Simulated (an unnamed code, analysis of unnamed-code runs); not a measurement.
# SrMgF4 (Cmc2_1): V_F (site 2), q = +1, part 2 of 2

One charge state (+1) of a vacancy in SrMgF4 (Cmc2_1), run in a cell of 24 host atoms with 1 F taken out.

unnamed code; plane-wave PAW DFT, PBEsol; relaxation and single points of a defect supercell at fixed charge in a uniform background.

So far: Set-up; Geometry, PBEsol.

### Step 3. Single point

Level of this step: plane-wave PAW DFT, PBEsol; single point of a charged defect supercell on the structure relaxed with PBEsol (unnamed code).

Defect states can disperse in a cell of this size, so the energy is taken again at a 2×2×2 shifted mesh, on the relaxed structure. This run also reports how far each state near the gap is spread.

The sampling is now a 2×2×2 shifted mesh.

Input file qp1.point/input.yaml:

```yaml
crystal:
  checkpoint: "../qp1.relax_smeared.run"
  host: checkpoint
total_charge: 1
basis:
  ecutwfc: 420
  xc_grid: 2
hamiltonian:
  xc: pbesol
kpoints:
  mp_grid: { grid: [2, 2, 2], shift: [0.5, 0.5, 0.5] }
scf:
  occupations: { method: fermi_dirac, width: 0.01 }
  max_iter: 80
output:
  forces: true
  eigenvalues: true
  charged_corrections:
    epsilon: [2.24, 2.16, 2.21]
    static_epsilon: [7.57, 17.43, 8.17]
    defect_position: [0.419308, 0.191832, 0.677233]
  eigenstates: { localisation: true }
  populations: true
  band_densities: [{ bands: [v1, v1] }, { bands: [c1, c1] }]
  write_density: true
  write_potential: true
  volumetric_format: npy
checkpoint:
  read: "../qp1.relax_smeared.run"
  write: "../qp1.point.run"
  compress: false
  write_wavefunctions: false
  write_every: 100000
```

Run with:

```
$ dft run input.yaml --threads 4 --pin off --max-ram 7536MiB --backend cpu --events-out ev --progress --plain --runs-dir out
```

Numbers of over 12 decimals in the logs are rounded to 6 here.

What it wrote:

```text
[...]
crystal.checkpoint: the structure is that of <dir>, a `relax` run, at its step 9: its result, under pbesol at a charge of 1 e; 23 atoms read, 0 with a starting moment; crystal.structure_sha256 for this input is
[...]
Crystal: 23 atoms, lattice volume = 318.992 Å³
Basis set: ecut = 420 eV, 6245 PW (Γ), exchange–correlation on 108×80×108 points (8 copies of the dense FFT grid, shifted against one another)
Bands: 115, of which v1, the nominal top of the filled ones, is band 92 counted from 1 (91 counted from 0)
Symmetry: 1 space group operations
[...]
k-points: 4 of 8 (time reversal used)
[...]
iter 1 solved again at ethr=1.61e-6 eV; its pass at ethr=3.10e-3 eV (dr2=2.96e-3 eV) is discarded
SCF iter   1: F=—  HF=-33673.292334 eV  |F-HF|=—  |Δ(HF+E_count)|=         —  Δρ=1.74e-3  dr2=4.50e-3  ethr=1.61e-6  ⟨swp⟩=6.0  Hψ=3551  notcnv=0
eigensolver tolerance schedule calibrated: the retry pair's looser diagonalisation under-reported the residual by θ = 0.34 (0.10/decade); [...]
[...]
SCF iter   2: F=—  HF=-33673.291402 eV  |F-HF|=—  |Δ(HF+E_count)|=   9.33e-4  Δρ=7.81e-4  dr2=6.17e-4  ethr=1.61e-6  ⟨swp⟩=2.0  Hψ=839  notcnv=0
[...]
SCF iter   7: F=-33673.291284 eV  HF=-33673.291284 eV  |F-HF|=3.94e-8  |Δ(HF+E_count)|=   3.25e-7  Δρ=1.76e-6  dr2=1.64e-8  ethr=5.03e-11  ⟨swp⟩=12.5  Hψ=3788  notcnv=0
SCF 1 converged in 7 iterations: F = -33673.291284 eV  dr2 = 1.64e-8
[...]
SCF converged after 7 iterations
Free energy (F): -33673.291284 eV
[...]
Internal energy: -33673.291284 eV  (E = F + TS)
E sigma→0 (E₀):  -33673.291284 eV
Fermi energy:    6.301488 eV
[...]
--- Forces (eV/Å), atoms counted from 1 ---
  atom   1  Sr     0.01907737    -0.14897951     0.03007918
  atom   2  Sr     0.02937757     0.04546983    -0.01574715
  [... 1 atom left out ...]
  atom   4  Mg    -0.00255011    -0.00100408    -0.03282796
  [... 1 atom left out ...]
  atom   6  F      0.00934385     0.05130353     0.01224931
  [... 1 atom left out ...]
  atom   8  F     -0.06579736    -0.11456345     0.03443193
  atom   9  F      0.00408510     0.00567971     0.01576235
  [... 1 atom left out ...]
  atom  11  F     -0.00453034    -0.04299575    -0.00635756
  [... 1 atom left out ...]
  atom  13  Sr    -0.05740037     0.07437904    -0.00855030
  [... 5 atoms left out ...]
  atom  19  F      0.01125413    -0.03596977    -0.00764435
  atom  20  F      0.04567099    -0.10740842     0.03317542
  [... 2 atoms left out ...]
  atom  23  F     -0.00108224    -0.07370309    -0.00926742
  max |Σ_I F_I| component: 6.46e-5 eV/Å
[...]
F Makov-Payne    = n/a  (the rows are of the electrons' constant alone; dft place-levels tells what screens the charge)
[...]
--- Band table (eV) ---
[...]
[... further k-points left out ...]
--- Löwdin populations: 23 sites ---
  site symbol       q [e]
     0     Sr      8.2392
     1     Sr      8.2278
  [... 1 atom left out ...]
     3     Mg      8.3399
  [... 1 atom left out ...]
     5      F      7.7627
  [... 1 atom left out ...]
     7      F      7.7657
     8      F      7.7671
  [... 1 atom left out ...]
    10      F      7.7681
  [... 1 atom left out ...]
    12     Sr      8.2279
  [... 5 atoms left out ...]
    18      F      7.7655
    19      F      7.7662
  [... 2 atoms left out ...]
    22      F      7.7714
  spilling = 0.006310 (of n_electrons = 184.000000)
--- Band densities, each state counted as filled ---
  window                                       electrons  max residual (eV)  cut levels
  bands: [v1, v1]                               2.000000             3.0e-9           0
  bands: [c1, c1]                               2.000000             1.9e-4           0
```

Elapsed: 6.8 s, on 4 threads of Intel Xeon Platinum 8259CL at 2.50GHz (Skylake/Cascade Lake), shared host; peak memory 1 GiB; 25 s of CPU time.

In the SCF lines HF is the Harris–Foulkes energy and dr2 the Hartree energy of the density residual, in eV; the loop may stop once dr2 is under the threshold and the program's other checks hold. Hψ counts applications of the Hamiltonian.

Under PBEsol at a 2×2×2 shifted mesh the largest force component on this structure is 0.15 eV/Å, so it isn't at rest in these settings.

States next to the filling edge at the first k-point, on the run's own zero (eigenstates.tsv). The participation number counts the atoms that a state is spread over, of 23; bands count from 0.

| spin | band | energy (eV) | occupation | participation | largest share on | share |
| --- | --- | --- | --- | --- | --- | --- |
| both | 86 | 2.506 | 2.00 | 13.0 | F23 | 0.12 |
| both | 87 | 2.536 | 2.00 | 10.8 | F22 | 0.15 |
| both | 88 | 2.567 | 2.00 | 8.1 | F10 | 0.21 |
| both | 89 | 2.647 | 2.00 | 9.0 | F18 | 0.19 |
| both | 90 | 2.700 | 2.00 | 8.4 | F22 | 0.21 |
| both | 91 | 2.793 | 2.00 | 6.6 | F10 | 0.31 |
| both | 92 | 9.969 | 0.00 | 13.1 | Mg4 | 0.14 |
| both | 93 | 11.037 | 0.00 | 19.8 | Sr13 | 0.09 |
| both | 94 | 11.454 | 0.00 | 16.8 | Sr2 | 0.13 |
| both | 95 | 11.820 | 0.00 | 11.4 | Sr13 | 0.19 |
| both | 96 | 11.998 | 0.00 | 10.4 | Sr2 | 0.20 |

Under PBEsol at the first k-point of a 2×2×2 shifted mesh, the highest filled state is spread over 7 of 23 atoms, and the lowest empty one, 7.18 eV above it, is spread over 13 of 23 atoms.

Valence electrons by atom (Löwdin), nearest atoms first, with the excess over far atoms of the same element, which can also hold differences between inequivalent host sites (the log counts sites from 0):

| atom | distance from the centre (Å) | electrons | excess |
| --- | --- | --- | --- |
| Mg4 | 2.26 | 8.340 | -0.015 |
| F6 | 2.43 | 7.763 | -0.004 |
| F9 | 2.54 | 7.767 | 0.001 |
| F8 | 2.54 | 7.766 | -0.001 |
| F20 | 2.60 | 7.766 | 0.000 |
| Sr2 | 2.64 | 8.228 | -0.010 |
| Sr13 | 2.66 | 8.228 | -0.010 |
| F23 | 2.72 | 7.771 | 0.005 |

Smooth density of the highest filled band in the ab plane at fractional z = 0.677, through the centre, with atoms of Sr and F within 0.45 Å of it.

Values in units of 1e-2 Å⁻³, 8 rows by 16 columns, each cell a mean:
```
0.0 0.0 0.0 0.0 0.0 0.0 0.0 0.0 0.0 0.1 0.3 0.2 0.0 0.0 0.0 0.0
0.0 0.0 0.0 0.0 0.0 0.1 0.2 0.3 0.1 0.0 0.1 0.0 0.0 0.1 0.4 0.3
0.0 0.0 0.0 0.0 0.0 0.1 0.1 0.1 0.1 0.0 0.0 0.0 0.0 0.1 0.2 0.2
0.0 0.0 0.0 0.0 0.0 0.0 0.0 0.0 0.0 0.0 0.0 0.1 0.0 0.0 0.0 0.0
0.0 0.0 0.0 0.0 0.0 0.0 0.0 0.0 0.0 0.0 0.0 0.1 0.0 0.0 0.1 0.0
0.2 0.0 0.0 0.0 0.0 0.0 0.0 0.0 0.0 0.0 0.0 0.0 0.0 0.3 2.0 1.5
0.5 0.0 0.0 0.0 0.0 0.0 0.0 0.0 0.0 0.0 0.0 0.0 0.0 0.4 4.1 4.3
0.1 0.0 0.0 0.0 0.0 0.0 0.0 0.0 0.0 0.1 0.1 0.1 0.0 0.1 0.3 0.3
```
Columns run along a (7.9 Å), rows up along b (5.6 Å). Atoms in or near the plane, at fractional coordinates: Sr at (0.16, 0.49), Sr at (0.68, 0.49), F at (0.92, 0.21).

Smooth density of the lowest empty band in the ab plane at fractional z = 0.677, through the centre, with atoms of Sr and F within 0.45 Å of it.

Ten steps, logarithmic in the rise over the least value, from '0' (0.000 Å⁻³) to '9' (0.067 Å⁻³), each cell a mean:
```
3344567788776432332212
2334455555554322332101
1333343235223323331000
1344332046302223331232
2454111112111113442131
4665341233331343553100
4665762456542675654212
3347864677764587433222
1267647888887467511111
0144378999998744310000
0024689999999864210344
2246789999999875421577
1356789999998865420576
1356788999998765431021
2345678899987654332101
```
Columns run along a (7.9 Å), rows up along b (5.6 Å). Atoms in or near the plane, at fractional coordinates: Sr at (0.16, 0.49), Sr at (0.68, 0.49), F at (0.92, 0.21).

Electrostatic potential energy in the ab plane at fractional z = 0.677, through the centre, with atoms of Sr and F within 0.45 Å of it. With pseudopotentials it is smooth inside the atoms' cores, unlike the true potential.

Ten even steps from '_' (-98 eV) to '@' (11 eV), each cell a mean:
```
@@@@@@@@@@@@@@@@@@@@@@@@@@@@@@@@@@@@@@@@@@@@
@@@@@@@@@@@@@@@@@@@@@@@@@@@@@@@@@@@@@@@@@@@@
@@@@@@@@@@@@@@@@@@%%@@@@@@@@@@@@@@@@@@@@%%@@
@@@@@@@@@@@@@@@@%%##%%@@@@@@@@@@@@@@@@%%##%%
@@@@@@%%%%@@@@@@@@%%@@@@@@@@%%%%@@@@@@@@%%@@
@@%%##++**%%@@@@@@@@@@@@@@%%**++##%%@@@@@@@@
@@##::____++%%@@@@@@@@@@%%++..__::##@@@@@@@@
@@**..____--%%@@@@@@@@@@%%==______**%%@@@@@@
@@##--__..++%%@@@@@@@@@@%%**::__--##@@@@@@@@
@@%%##****%%@@@@@@@@@@@@@@%%##**##%%@@@@@@@@
@@@@@@%%@@@@@@@@@@@@@@@@@@@@@@%%@@@@@@##**##
%%@@@@@@@@@@@@@@@@@@@@@@@@@@@@@@@@@@@@**++++
@@@@@@@@@@@@@@@@@@@@@@@@@@@@@@@@@@@@@@**++**
@@@@@@@@@@@@@@@@@@@@@@@@@@@@@@@@@@@@@@@@%%@@
@@@@@@@@@@@@@@@@@@@@@@@@@@@@@@@@@@@@@@@@@@@@
```
Columns run along a (7.9 Å; values clipped at the 3rd and 97th percentile), rows up along b (5.6 Å). Atoms in or near the plane, at fractional coordinates: Sr at (0.16, 0.49), Sr at (0.68, 0.49), F at (0.92, 0.21).

From the caveats of place-levels on the PBEsol run of this state at a 2×2×2 shifted mesh, each cut to its opening words:

- charge +1: it parts from the run at its places by a charge that spreads by about 1.1 Å along one vector (1 Å or more is wide), by its potential at epsilon [2.24, 2.16, [...]
- charge +1: its alignment with the host at atomic sites is doubtful: the mean over the far sites moves by +0.1559 eV from their farther parts to their nearer, more than [...]

### Step 4. Outcome

```json
{
 "charge": "+1",
 "total moment": "none, the run has no spin polarisation",
 "energy gained in the first finished relaxation of this state as set up": "2.12 eV, from the randomly displaced start",
 "largest displacement from the ideal sites": "0.38 Å",
 "atoms nearest to the centre": "Mg 2.26, F 2.43, F 2.54, F 2.54, F 2.60, Sr 2.64, Sr 2.66 Å",
 "highest filled state at the first k-point": "spread over 7 of 23 atoms",
 "lowest empty state at the first k-point": "7.18 eV above it, spread over 13 of 23 atoms"
}
```

At charge +1 the cell relaxes by 2.12 eV from its start (a figure that depends in part on that start) in its first finished relaxation; after the last one (PBEsol) atoms stand up to 0.38 Å from the ideal sites; at the first k-point the highest filled state is spread over 7 of 23 atoms and the lowest empty one lies 7.18 eV above it. place-levels (PBEsol) holds charge +1 at 0 μB, and puts (+1/0) at 5.82 eV above the valence top, with a gap of 6.82 eV. The energy fell by 2.121 eV from the randomly displaced start; against the sites as typed, F6 ends farthest off, by 0.38 Å, once the mean shift is taken out. Against a neutral run at the same places, place-levels reads the difference in charge as wide (1.12 Å where it is widest against the cell, wide from 0.97 Å); the carrier so read can be that of either run. Limits: the images are only 5.6 Å apart; PBEsol makes the gap too small and tends to spread out bound carriers; force components of up to 0.15 eV/Å remain in a run at the final settings.

[Logs are printed without paths, hosts, clocks, repeated set-up lines and the standing remarks that a program may print on its own settings, such as how far it seeks lower states.]

[Hosts, paths, dates, database ids (printed as entryN), source tags and the programs' standing remarks are cut or masked in the printed files.]

[A defect's name tells the site on which it was built; relaxed atoms can leave that site.]

[For some hosts the program warned that the k-mesh of the response run may be too coarse for force constants and the static dielectric constant; such warnings are not shown here.]
